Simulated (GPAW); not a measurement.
Two runs for the Se K edge of atom 1 in Li2Se (Fm-3m). Run A: GPAW, LDA, full core hole (charged cell), 18-atom cell with 7.4 Å between holes, 2×2×2 k points, dipole transitions, Gaussian full width 2.33 eV up to 4 eV, rising linearly to 3.5 eV at 25 eV. Run B differs in one choice.

Energy from the lowest empty level; intensity scaled to a mean of 1 over the first 20 eV:

| E (eV) | A | B |
| --- | --- | --- |
| -2.0 | 0.00 | 0.00 |
| -1.0 | 0.01 | 0.01 |
| 0.0 | 0.10 | 0.08 |
| 1.0 | 0.46 | 0.24 |
| 2.0 | 0.92 | 0.49 |
| 3.0 | 1.32 | 1.01 |
| 4.0 | 1.76 | 1.71 |
| 5.0 | 1.85 | 2.04 |
| 6.0 | 1.62 | 1.66 |
| 7.0 | 1.37 | 1.23 |
| 8.0 | 1.03 | 1.04 |
| 9.0 | 0.75 | 0.87 |
| 10.0 | 0.82 | 1.04 |
| 11.0 | 1.03 | 1.41 |
| 12.0 | 1.04 | 1.36 |
| 13.0 | 0.92 | 1.00 |
| 14.0 | 0.84 | 0.73 |
| 15.0 | 0.75 | 0.63 |
| 16.0 | 0.69 | 0.62 |
| 17.0 | 0.73 | 0.66 |
| 18.0 | 0.79 | 0.74 |
| 19.0 | 0.79 | 0.88 |
| 20.0 | 0.78 | 1.02 |
| 21.0 | 0.82 | 0.99 |
| 22.0 | 0.84 | 0.89 |
| 23.0 | 0.79 | 0.80 |
| 24.0 | 0.71 | 0.71 |
| 25.0 | 0.68 | 0.64 |
| 26.0 | 0.72 | 0.62 |
| 27.0 | 0.80 | 0.66 |
| 28.0 | 0.85 | 0.73 |
| 29.0 | 0.91 | 0.86 |
| 30.0 | 1.00 | 1.04 |
| 31.0 | 1.13 | 1.19 |

What was changed?
a) the plane-wave cutoff
b) the broadening
c) the volume of the cell
d) the size of the supercell

(d): run B changes the supercell atoms from 18 to 6, and the k mesh follows the cell. The scaled spectrum changes by 17 % r.m.s. The highest intensity below 24 eV goes from 4.6 eV (1.87) to 5.0 eV (2.04). Other settings could leave a like mark; this is the one that was changed.

Run times and hardware (GPAW, LDA, Li2Se, cutoff 500 eV), all on 4 MPI ranks of Arm Neoverse V2, shared host:

| run | atoms | k-mesh | spectrum's k-mesh | empty bands | core hole | wall time |
| --- | --- | --- | --- | --- | --- | --- |
| SCF | 3 | 7×7×7 | – | – | – | 4.2 s |
| core-level spectrum | 18 | 2×2×2 | 2×2×2 | 196 | FCH | 1.7 min |
| core-level spectrum (altered settings) | 6 | 3×3×2 | 3×3×2 | 68 | FCH | 9.2 s |

[Hosts, paths, dates, database ids (printed as entryN), source tags and the programs' standing remarks are cut or masked in the printed files.]

[Lists of maxima count a maximum above −3 eV only where it reaches 4 % of the highest in the window and stands out from its surroundings by 2 % of it (1.5 % where it reaches 55 %); shoulders and weaker maxima are passed over, and of the rest the first, up to two pre-edge ones and the few strongest are named.]
